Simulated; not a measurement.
**Os (P6_3/mmc, 2 atoms in the cell): modes against uniaxial strain along c**

Wanted: the shifts of the zone-centre modes of Os (P6_3/mmc, 2 atoms in the cell) with strain.

Method: DFT LDA, scalar-relativistic, plane waves, PAW; PAW set soft_1.

## 1. The structure

It takes space group P6_3/mmc (No. 194, hexagonal). The conventional cell has a = 2.734 Å, b = 2.734 Å, c = 4.320 Å, α = 90.00°, β = 90.00°, γ = 120.00°. Nearest to Os lie 12 Os at 2.68 to 2.73 Å.

## 2. A rough relaxation first

The start is far from rest, so a relaxation with loose tolerances brings it close first.

input.yaml reads:

```yaml
crystal:
  lattice:
    - [2.7341, 0.0, 0.0]
    - [-1.36705, 2.3678000565, 0.0]
    - [0.0, 0.0, 4.3197]
  atoms:
    - { symbol: Os, position: [0.33333333, 0.66666667, 0.25] }
    - { symbol: Os, position: [0.66666667, 0.33333333, 0.75] }
kpoints:
  mp_grid: { grid: [9, 9, 6] }
hamiltonian:
  xc: lda
  pseudopotentials: { kind: paw, paw: { folder: soft_1 }, xc_functional: pbe }
scf:
  occupations: { method: gaussian, width: 0.1 }
output:
  forces: true
  stress: true
  eigenvalues: true
relax:
  adjacent_minimum: "off"
  f_tol: 0.05
  max_steps: 80
  cell: { stress_tol: 0.5 }
```

Run with:

```
dft run input.yaml --threads 4 --pin off --max-ram 10240MiB --backend cpu --events-out ev --progress --plain --runs-dir out
```

Numbers of over 12 decimals in the logs are rounded to 6 here.

The program printed:

```text
The last accepted step is kept in <dir> (removed where the run ends without a failure and the disk answers)
Engine: dft, aarch64-unknown-linux-gnu
Pseudopotentials: kind: paw
Pseudopotential: Os, paw, valence charge 16, recommended cutoff 420 eV (normal), soft_1/Os.paw
Functional definition: SPW92
  exchange = slater_x
  correlation = pw_c
Crystal: 2 atoms, lattice volume = 27.965 Å³
[...]
--- Relaxed structure (4 steps of the walk, 3 accepted, 1 SCFs on fresh bases) ---
  F+E_penalty+E_count = -22239.08196292 eV   max|allowed force component| = 2.128e-16 eV/Å   (the final SCF, on the basis selected at the relaxed cell)
  cell:  # Å, volume = 27.3769 Å³
    - [2.712877, 0.0, 0]
    - [-1.356439, 2.349420, 0]
    - [0, 0, 4.295306]
  atoms:
    - { symbol: Os, position: [0.333333, 0.666667, 0.250000] }
    - { symbol: Os, position: [0.666667, 0.333333, 0.750000] }
[key lines of the parts left out:]
SCF converged after 7 iterations
Free energy (F): -22239.081963 eV
Fermi energy:    26.323717 eV
P = ⅓ Tr σ = 0.0391 GPa (0.391 kbar)
```

Run time: 2.2 s. Hardware: 4 threads of Arm Neoverse V1, shared host; peak memory 0.3 GiB; 7.4 s of CPU time.

Step by step:

```csv
step,energy less that of the first step (eV),largest force component (eV/Å),pressure (GPa),volume (Å³)
1,0.0000,0.0000,-8.99,27.96
2,0.0660,0.0000,22.68,26.16
3,-0.0171,0.0000,-0.79,27.43
4,-0.0172,0.0000,0.03,27.38
5*,-0.0169,0.0000,0.04,27.38
```

Relaxation steps marked * repeat the geometry before them on a plane-wave basis chosen anew for their cell, so energy and pressure can jump there. Relaxation step 2 was tried and not accepted.

Forces are held to the 24 operations that the run works with; a distortion that breaks them can't arise in this run.

```csv
"conventional cell, symmetrised",before,after,change
a (Å),2.734,2.713,-0.8 %
b (Å),2.734,2.713,-0.8 %
c (Å),4.320,4.295,-0.6 %
volume (Å³/atom),13.98,13.69,-2.1 %
```

The relaxed structure:

```cif
data_structure
_symmetry_space_group_name_H-M 'P 1'
_symmetry_Int_Tables_number 1
_cell_length_a 2.7129
_cell_length_b 2.7129
_cell_length_c 4.2953
_cell_angle_alpha 90.000
_cell_angle_beta 90.000
_cell_angle_gamma 120.000
_cell_volume 27.38
loop_
_atom_site_label
_atom_site_type_symbol
_atom_site_fract_x
_atom_site_fract_y
_atom_site_fract_z
_atom_site_occupancy
Os1 Os 0.33333 0.66667 0.25000 1
Os2 Os 0.66667 0.33333 0.75000 1
```

This step gave:

```
pressure          : 0.03912 GPa
volume per atom   : 13.69 Å³
gap on the k-mesh : 0 eV
```

In this step the volume went from 13.98 to 13.69 Å³/atom.

## 3. Relaxation

The cell and atoms are relaxed, since residual forces and stress would shift the frequencies.

input.yaml, the sections that differ from step 2:

```yaml
crystal:
  lattice:
    - [2.7128770517, 0.0, 0.0]
    - [-1.3564385258, 2.3494204441, 0.0]
    - [0.0, 0.0, 4.2953063337]
  atoms:
    - { symbol: Os, position: [0.3333333333, 0.6666666667, 0.25] }
    - { symbol: Os, position: [0.6666666667, 0.3333333333, 0.75] }
kpoints:
  mp_grid: { grid: [18, 18, 10] }
relax:
  adjacent_minimum: "off"
  f_tol: 0.005
  max_steps: 80
  cell: { stress_tol: 0.05 }
# hamiltonian, scf, output: as in step 2
```

The program printed:

```text
[...]
Crystal: 2 atoms, lattice volume = 27.377 Å³
Basis set: ecut = 420 eV, 537 PW (Γ)
Bands: 20, of which v1, the nominal top of the filled ones, is band 16 counted from 1 (15 counted from 0)
Symmetry: 24 space group operations
[...]
k-points: 222 of 3240
[...]
k-point 221: bands = [... 12 lower, 22.8060, 22.8060, 24.8771, 24.8771, 27.9812, 27.9812, 34.8849, 34.8849]
--- Relaxed structure (3 steps of the walk, 2 accepted, 1 SCFs on fresh bases) ---
[...]
cell:  # Å, volume = 27.3996 Å³
    - [2.714612, -2.888599121076949e-11, 0.0]
    - [-1.357306, 2.350923, 0.0]
    - [0.0, 0.0, 4.293361]
  atoms:
    - { symbol: Os, position: [0.333333, 0.666667, 0.25] }
    - { symbol: Os, position: [0.666667, 0.333333, 0.750000] }
[key lines of the parts left out:]
SCF converged after 7 iterations
Free energy (F): -22239.070962 eV
Fermi energy:    26.293311 eV
P = ⅓ Tr σ = -0.0072 GPa (-0.072 kbar)
```

Run time: 6.3 s. Hardware: 4 threads; peak memory 0.39 GiB.

Little changed from the start: no atom moved by 0.005 Å and no cell edge by 0.1 %.

Numbers from this step:

| Item | Value |
| --- | --- |
| pressure | -0.007196 GPa |
| volume per atom | 13.70 Å³ |

In this step the volume went from 13.69 to 13.70 Å³/atom.

## 4. Tight relaxation

Phonons need small forces and stress, so the relaxation is finished with tight tolerances on 18×18×12 k points.

input.yaml, the sections that differ from step 3:

```yaml
crystal:
  lattice:
    - [2.7146117583, 0.0, 0.0]
    - [-1.3573058791, 2.3509227441, 0.0]
    - [0.0, 0.0, 4.2933614964]
  atoms:
    - { symbol: Os, position: [0.3333333333, 0.6666666667, 0.25] }
    - { symbol: Os, position: [0.6666666667, 0.3333333333, 0.75] }
kpoints:
  mp_grid: { grid: [18, 18, 12] }
scf:
  occupations: { method: methfessel_paxton, width: 0.2 }
relax:
  adjacent_minimum: "off"
  f_tol: 0.001
  max_steps: 60
  cell: { stress_tol: 0.01 }
# hamiltonian, output: as in step 3
```

The program printed:

```text
[...]
Crystal: 2 atoms, lattice volume = 27.400 Å³
Basis set: ecut = 420 eV, 537 PW (Γ)
Bands: 20, of which v1, the nominal top of the filled ones, is band 16 counted from 1 (15 counted from 0)
Symmetry: 24 space group operations
[...]
k-points: 259 of 3888
[...]
k-point 258: bands = [... 12 lower, 22.8097, 22.8097, 24.8823, 24.8823, 27.9804, 27.9804, 34.8860, 34.8860]
--- Relaxed structure (3 steps of the walk, 2 accepted, 1 SCFs on fresh bases) ---
[...]
cell:  # Å, volume = 27.3966 Å³
    - [2.715256, -2.8874358668644716e-11, 0.0]
    - [-1.357628, 2.351481, 0.0]
    - [0.0, 0.0, 4.290865]
  atoms:
    - { symbol: Os, position: [0.333333, 0.666667, 0.25] }
    - { symbol: Os, position: [0.666667, 0.333333, 0.750000] }
[key lines of the parts left out:]
SCF converged after 4 iterations
Free energy (F): -22239.070714 eV
Fermi energy:    26.299754 eV
P = ⅓ Tr σ = -0.0008 GPa (-0.008 kbar)
```

Run time: 7.1 s. Hardware: 4 threads; peak memory 0.41 GiB; 26 s of CPU time.

Little changed from the start: no atom moved by 0.005 Å and no cell edge by 0.1 %.

Numbers from this step:

```yaml
pressure: -8.35e-4 GPa
```

The forces vanish by symmetry and the pressure is -0.001 GPa, within the tolerances set. The cell now holds 13.70 Å³/atom.

## 5. Modes at rest

Phonons follow from the second derivative of the energy, found here by linear response.

The modes at rest are the reference of the series.

input.yaml, the sections that differ from step 4:

```yaml
crystal:
  lattice:
    - [2.7152564569, 0.0, 0.0]
    - [-1.3576282284, 2.3514810695, 0.0]
    - [0.0, 0.0, 4.2908647587]
  atoms:
    - { symbol: Os, position: [0.3333333333, 0.6666666667, 0.25] }
    - { symbol: Os, position: [0.6666666667, 0.3333333333, 0.75] }
output:
  eigenvalues: true
phonons:
  method: dfpt
# kpoints, hamiltonian, scf: as in step 4
# relax: removed
```

The program printed:

```text
zone centre: on kpoints.mp_grid the ground state, and the responses unless they are solved on pairs of k-points, stand on 637 of the mesh's 3888 k-points, reduced under 4 symmetry operations, with k and −k counted as one. Each operation leaves every solved displacement unchanged or reverses it
[...]
Crystal: 2 atoms, lattice volume = 27.397 Å³
Basis set: ecut = 420 eV, 537 PW (Γ), exchange–correlation on 40×40×60 points (8 copies of the dense FFT grid, shifted against one another)
Bands: 20, of which v1, the nominal top of the filled ones, is band 16 counted from 1 (15 counted from 0)
Symmetry: 24 space group operations
k-points: 637 of 3888 (irreducible under 4 space group operations, time reversal used)
[...]
SCF iter   1: F=—  HF=-22239.401447 eV  |F-HF|=—  |Δ(HF+E_count)|=         —  Δρ=6.10e-2  dr2=8.33e-1  ethr=3.10e-3  ⟨swp⟩=5.0  Hψ=116285  notcnv=0  defer=44
automatic band count: the SCF goes on with 24 bands, as 20 were too few: they end inside the smearing window of the response
[...]
SCF iter   2: F=—  HF=-22239.174787 eV  |F-HF|=—  |Δ(HF+E_count)|=   2.27e-1  S|Δr|=    0.00e0  Δρ=3.56e-2  dr2=2.76e-1  ethr=2.60e-3  ⟨swp⟩=2.0  Hψ=22898  notcnv=0  defer=431
[...]
SCF iter   8: F=-22239.070715 eV  HF=-22239.070715 eV  |F-HF|=1.09e-11  |Δ(HF+E_count)|=  1.09e-10  S|Δr|=    0.00e0  Δρ=1.36e-7  dr2=2.77e-12  ethr=1.00e-12  ⟨swp⟩=9.8  Hψ=69945  notcnv=0
SCF 1 converged in 8 iterations: F = -22239.070715 eV  dr2 = 2.77e-12
[...]
DFPT response loops at Γ: preconditioner auto → Kerker (q_TF=auto, 2.800 Å⁻¹) (partly filled bands, converged f_vac=0.000); β = 1.00, the filter's whole step (`scf.mixing.beta` (0.50) is not read by the response loops under this deck's `scf.mixing.preconditioner`; to damp them name `kerker` or `kerker_dos`, under which they read `scf.mixing.beta`, and type it under 1.00, their step now; both keys bind the ground state too); Broyden in place of MSR1
SCF converged after 8 iterations
[...]
Free energy (F): -22239.070715 eV
[...]
Internal energy: -22239.070922 eV  (E = F + TS)
E sigma→0 (E₀):  -22239.070767 eV
Entropy (-TS):   0.000207 eV (0.104 meV/atom)
Fermi energy:    26.299755 eV
[...]
--- Band table (eV; the first three rows and the last of 637) ---
  k-point 0: bands = [... 12 lower, 23.3982, 24.0086, 24.0086, 24.6889, 24.6889, 26.4012, 28.0482, 28.0482, ... 4 higher]
  k-point 1: bands = [... 12 lower, 23.3455, 23.9483, 23.9483, 24.8296, 24.8296, 26.0971, 28.0629, 28.0629, ... 4 higher]
  k-point 2: bands = [... 12 lower, 23.1982, 23.7856, 23.7856, 25.1886, 25.1886, 25.3390, 28.0824, 28.0824, ... 4 higher]
  k-point 636: bands = [... 12 lower, 22.8079, 22.8079, 24.6054, 24.6054, 28.6607, 28.6607, 31.3131, 31.3131, ... 4 higher]
--- Phonons (Γ-DFPT): 2 representative perturbations + reference, on 637 of 3888 k-points (Σ response iterations 4) ---
  k mesh reduced under 4 symmetry operations, with k and −k counted as one. Each operation leaves every solved displacement unchanged or reverses it
  ASR residual: 1.042e-4 → 0.000e0 eV/Å²; symmetrization residual: 8.591e-10 eV/Å²
  ASR residual per site (eV/Å²): 1.04e-4 1.04e-4
  Γ frequencies (cm⁻¹): 0.00 0.00 0.00 168.51 168.51 228.83
  non-analytic LO–TO correction: not included (Born effective charges unavailable; polar crystals: no LO–TO splitting at Γ)
```

Wall time 23 s (4 threads); peak memory 1.2 GiB; 86 s of CPU time.

The column dr2 measures how far the density is from self-consistency, as an energy; F and HF (Harris–Foulkes) agree once it is small.

This step gave:

* sum-rule residual before enforcement: 1.04e-4 eV/Å²
* point group: 6/mmm
* highest optical mode at the zone centre (no LO-TO term): 228.8 cm⁻¹
* lowest optical zone-centre mode: 168.5 cm⁻¹

Patterns of degenerate modes are one choice out of their space. Modes at Γ:

| mode | frequency (cm⁻¹) | symmetry |
| --- | --- | --- |
| 1 | 0.0 | acoustic |
| 2 | 0.0 | acoustic |
| 3 | 0.0 | acoustic |
| 4 | 168.5 | E2g |
| 5 | 168.5 | E2g |
| 6 | 228.8 | B1g |

Displacements in mode 4 (168.5 cm⁻¹), the largest set to 1:
```
Os1  0.00  1.00  0.00
Os2  0.00 -1.00  0.00
```

Displacements in mode 6 (228.8 cm⁻¹), the largest set to 1:
```
Os1  0.00  0.00  1.00
Os2  0.00  0.00 -1.00
```

Before it was imposed, the acoustic sum rule was missed by 1.0e-4 eV/Å². Small misses are needed for a sound result but don't prove that mesh and cutoff are converged. The lowest optical mode is real, 169 cm⁻¹.

## 6. Relaxation of a member: uniaxial strain of +4 % along c

The cell takes a uniaxial strain of +4 % along c. The strained length and the angles are held, while the rest of the cell and the atoms relax.

input.yaml, the sections that differ from step 5:

```yaml
crystal:
  lattice:
    - [2.6986605081, 0.0, 0.0]
    - [-1.3493302541, 2.3371085562, 0.0]
    - [0.0, 0.0, 4.4624993491]
  atoms:
    - { symbol: Os, position: [0.3333333323, 0.6666666677, 0.25] }
    - { symbol: Os, position: [0.6666666677, 0.3333333323, 0.75] }
output:
  forces: true
  stress: true
  eigenvalues: true
relax:
  adjacent_minimum: "off"
  f_tol: 0.001
  max_steps: 60
  cell: { stress_tol: 0.01, fix: [c, angles] }
# kpoints, hamiltonian, scf: as in step 5
# phonons: removed
```

The program printed:

```text
[...]
k-point 636: bands = [... 12 lower, 24.5745, 24.5745, 25.4713, 25.4713, 28.2624, 28.2624, 28.8740, 28.8740]
--- Relaxed structure (4 steps of the walk, 3 accepted, 1 SCFs on fresh bases) ---
[...]
cell:  # Å, volume = 28.0467 Å³
    - [2.693931, 2.881699945319559e-11, 0.0]
    - [-1.346965, 2.333013, 0.0]
    - [0.0, 0.0, 4.4624993491]
  atoms:
    - { symbol: Os, position: [0.333333, 0.666667, 0.25] }
    - { symbol: Os, position: [0.666667, 0.333333, 0.75] }
[key lines of the parts left out:]
SCF converged after 4 iterations
Free energy (F): -22238.969168 eV
Fermi energy:    25.569728 eV
P = ⅓ Tr σ = -9.6715 GPa (-96.715 kbar)
```

The job ended after 21 s (4 threads; peak memory 0.58 GiB; 80 s of CPU time).

Relaxation path:

```
step  energy less that of the first step (eV)  largest force component (eV/Å)  pressure (GPa)  volume (Å³)
   1                                   0.0000                          0.0000          -11.12        28.15
   2                                   0.0016                          0.0000           -6.68        27.85
   3                                  -0.0006                          0.0000           -9.70        28.05
   4                                  -0.0006                          0.0000           -9.67        28.05
  5*                                  -0.0006                          0.0000           -9.67        28.05
```

Relaxation steps marked * repeat the geometry before them on a plane-wave basis chosen anew for their cell, so energy and pressure can jump there. Relaxation step 2 was tried and not accepted.

| conventional cell, symmetrised | before | after | change |
| --- | --- | --- | --- |
| a (Å) | 2.699 | 2.694 | -0.2 % |
| b (Å) | 2.699 | 2.694 | -0.2 % |
| c (Å) | 4.462 | 4.462 | +0.0 % |
| volume (Å³/atom) | 14.07 | 14.02 | -0.4 % |

Final coordinates:

```cif
data_structure
_symmetry_space_group_name_H-M 'P 1'
_symmetry_Int_Tables_number 1
_cell_length_a 2.6939
_cell_length_b 2.6939
_cell_length_c 4.4625
_cell_angle_alpha 90.000
_cell_angle_beta 90.000
_cell_angle_gamma 120.000
_cell_volume 28.05
loop_
_atom_site_label
_atom_site_type_symbol
_atom_site_fract_x
_atom_site_fract_y
_atom_site_fract_z
_atom_site_occupancy
Os1 Os 0.33333 0.66667 0.25000 1
Os2 Os 0.66667 0.33333 0.75000 1
```

Numbers from this step:

* pressure: -9.671 GPa
* volume per atom: 14.02 Å³

The forces vanish by symmetry.

The cell shrank by 0.4 % in volume.

## 7. Modes of this member: uniaxial strain of +4 % along c

The zone-centre modes follow for uniaxial strain of +4 % along c.

input.yaml, the sections that differ from step 6:

```yaml
crystal:
  lattice:
    - [2.6939308317, 0.0, 0.0]
    - [-1.3469654159, 2.3330125363, 0.0]
    - [0.0, 0.0, 4.4624993491]
  atoms:
    - { symbol: Os, position: [0.3333333318, 0.6666666682, 0.25] }
    - { symbol: Os, position: [0.6666666682, 0.3333333318, 0.75] }
output:
  eigenvalues: true
phonons:
  method: dfpt
# kpoints, hamiltonian, scf: as in step 6
# relax: removed
```

The program printed:

```text
[...]
Crystal: 2 atoms, lattice volume = 28.047 Å³
Basis set: ecut = 420 eV, 549 PW (Γ), exchange–correlation on 40×40×60 points (8 copies of the dense FFT grid, shifted against one another)
Bands: 20, of which v1, the nominal top of the filled ones, is band 16 counted from 1 (15 counted from 0)
Symmetry: 24 space group operations
k-points: 637 of 3888 (irreducible under 4 space group operations, time reversal used)
[...]
SCF iter   1: F=—  HF=-22239.307778 eV  |F-HF|=—  |Δ(HF+E_count)|=         —  Δρ=6.02e-2  dr2=8.59e-1  ethr=3.10e-3  ⟨swp⟩=5.0  Hψ=116318  notcnv=0  defer=34
[...]
SCF iter   8: F=-22238.969168 eV  HF=-22238.969168 eV  |F-HF|=3.64e-12  |Δ(HF+E_count)|=  8.00e-11  S|Δr|=    0.00e0  Δρ=1.37e-7  dr2=2.67e-12  ethr=1.00e-12  ⟨swp⟩=9.7  Hψ=69363  notcnv=0
SCF 1 converged in 8 iterations: F = -22238.969168 eV  dr2 = 2.67e-12
[...]
SCF converged after 8 iterations
[...]
Free energy (F): -22238.969168 eV
[...]
Internal energy: -22238.967926 eV  (E = F + TS)
E sigma→0 (E₀):  -22238.968858 eV
Entropy (-TS):   -0.001242 eV (-0.621 meV/atom)
Fermi energy:    25.569729 eV
[...]
--- Band table (eV; the first three rows and the last of 637) ---
  k-point 0: bands = [... 12 lower, 22.5771, 23.2877, 23.2877, 24.4476, 24.4476, 25.1363, 27.2853, 27.2853, ... 4 higher]
  k-point 1: bands = [... 12 lower, 22.5460, 23.2460, 23.2460, 24.5454, 24.5454, 24.8659, 27.2837, 27.2837, ... 4 higher]
  k-point 2: bands = [... 12 lower, 22.4775, 23.1315, 23.1315, 24.1897, 24.8094, 24.8094, 27.2650, 27.2650, ... 4 higher]
  k-point 636: bands = [... 12 lower, 22.1931, 22.1931, 23.9396, 23.9396, 27.8369, 27.8369, 30.6084, 30.6084, ... 4 higher]
[...]
ASR residual: 1.086e-4 → 0.000e0 eV/Å²; symmetrization residual: 6.704e-10 eV/Å²
  ASR residual per site (eV/Å²): 1.09e-4 1.09e-4
  Γ frequencies (cm⁻¹): 0.00 0.00 0.00 149.75 149.75 176.07
[...]
```

It took 23 s on 4 threads; peak memory 1.2 GiB.

This step gave:

```yaml
sum_rule_residual_before_enforcement: 1.09e-4 eV/Å²
highest_optical_mode_at_the_zone_centre_no_lo_to_term: 176.1 cm⁻¹
lowest_optical_zone_centre_mode: 149.8 cm⁻¹
```

Patterns of degenerate modes are one choice out of their space. Modes at Γ:

```csv
mode,frequency (cm⁻¹),symmetry
1,0.0,acoustic
2,0.0,acoustic
3,0.0,acoustic
4,149.8,E2g
5,149.8,E2g
6,176.1,B1g
```

Displacements in mode 5 (149.8 cm⁻¹), the largest set to 1:
```
Os1  0.00  1.00  0.00
Os2  0.00 -1.00  0.00
```

Displacements in mode 6 (176.1 cm⁻¹), the largest set to 1:
```
Os1  0.00  0.00  1.00
Os2  0.00  0.00 -1.00
```

The lowest optical mode is real, 150 cm⁻¹, and the highest lies at 176.1 cm⁻¹.

For the highest optical mode at the zone centre (no LO-TO term), step 5 gave 229 cm⁻¹; this run, with strain 4 %, gives 176 cm⁻¹ (-23 %).

(Continued in part 2 of 2.)

[Logs are printed without paths, hosts, clocks, repeated set-up lines and the standing remarks that a program may print on its own settings, such as how far it seeks lower states.]

[Hosts, paths, dates, database ids (printed as entryN), source tags and the programs' standing remarks are cut or masked in the printed files.]
